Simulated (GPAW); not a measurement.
# A resonance of the Se K edge of TiSe (Pnma) against bond length

The cell was scaled uniformly, with the atoms at fixed fractional places, and the Se K spectrum of atom 1 (1 Ti at 2.52 Å, 2 Ti at 2.56 Å, 2 Ti at 2.70 Å and 1 Ti at 2.78 Å (distorted trigonal prismatic, site symmetry m) at V × 1) was computed each time (GPAW, LDA, excited-electron core hole (neutral cell), 16-atom cell with 7.0 Å between holes, 3×3×3 k points, dipole transitions, Gaussian full width 2.33 eV up to 4 eV, rising linearly to 3.5 eV at 25 eV). One of the maxima over 12 eV that can be followed through the series is drawn at random; its energy counts from each run's own zero, the lowest empty level, and is refined by a parabola through three grid points.

| volume | nearest distance R (Å) | maximum (eV) |
| --- | --- | --- |
| V × 0.91 | 2.439 | 23.05 |
| V × 0.97 | 2.491 | 22.11 |
| V × 1 | 2.517 | 21.68 |
| V × 1.06 | 2.566 | ? |

Q: A scattering resonance should follow E = a + b/R². Fit this to the given rows and predict the maximum at V × 1.06.

With x = 1/R²: 0.16810, 0.16116 and 0.15785 Å⁻², mean 0.16237; the mean of E is 22.280 eV. Σ(x − x̄)(E − Ē) = 0.00733 and Σ(x − x̄)² = 5.473e-05, so b = 133.9 eV Å² and a = 22.280 − 133.9 × 0.16237 = 0.53 eV. The line passes the given rows within 0.01 eV. At R = 2.566 Å, x = 0.15188 and E = 20.88 eV. The run gives 20.81 eV: the extrapolation misses by +0.07 eV, against a total move of 2.24 eV over the series. The offset a shouldn't be read as the rule's energy origin: the zero itself moves with volume. Over so small a range of R any smooth trend fits this form. The script folds with a Gaussian, whereas the core hole's own line is a Lorentzian, so the onset is too steep and the first peak too high. The unit cell's mesh shows no gap over 0.35 eV. That is right for a metallic compound; for a small-gap or correlated insulator it would be the fault of the functional or of the assumed magnetic order, and the hole would be screened too well.

Wall times in the study that this comes from, which may hold more runs than are used here (GPAW, LDA, TiSe, cutoff 430 eV), all on 2 MPI ranks of Arm Neoverse V2, shared host:

| run | atoms | k-mesh | spectrum's k-mesh | empty bands | core hole | wall time |
| --- | --- | --- | --- | --- | --- | --- |
| SCF | 8 | 3×6×4 | – | – | – | 66 s |
| core-level spectrum | 16 | 3×3×3 | 3×3×3 | 210 | XCH | 9.9 min |
| core-level spectrum | 16 | 3×3×3 | 3×3×3 | 195 | XCH | 8.9 min |
| core-level spectrum | 16 | 3×3×3 | 3×3×3 | 205 | XCH | 9.6 min |
| core-level spectrum | 16 | 3×3×3 | 3×3×3 | 220 | XCH | 10 min |

[Hosts, paths, dates, database ids (printed as entryN), source tags and the programs' standing remarks are cut or masked in the printed files.]

[Lists of maxima count a maximum above −3 eV only where it reaches 4 % of the highest in the window and stands out from its surroundings by 2 % of it (1.5 % where it reaches 55 %); shoulders and weaker maxima are passed over, and of the rest the first, up to two pre-edge ones and the few strongest are named.]
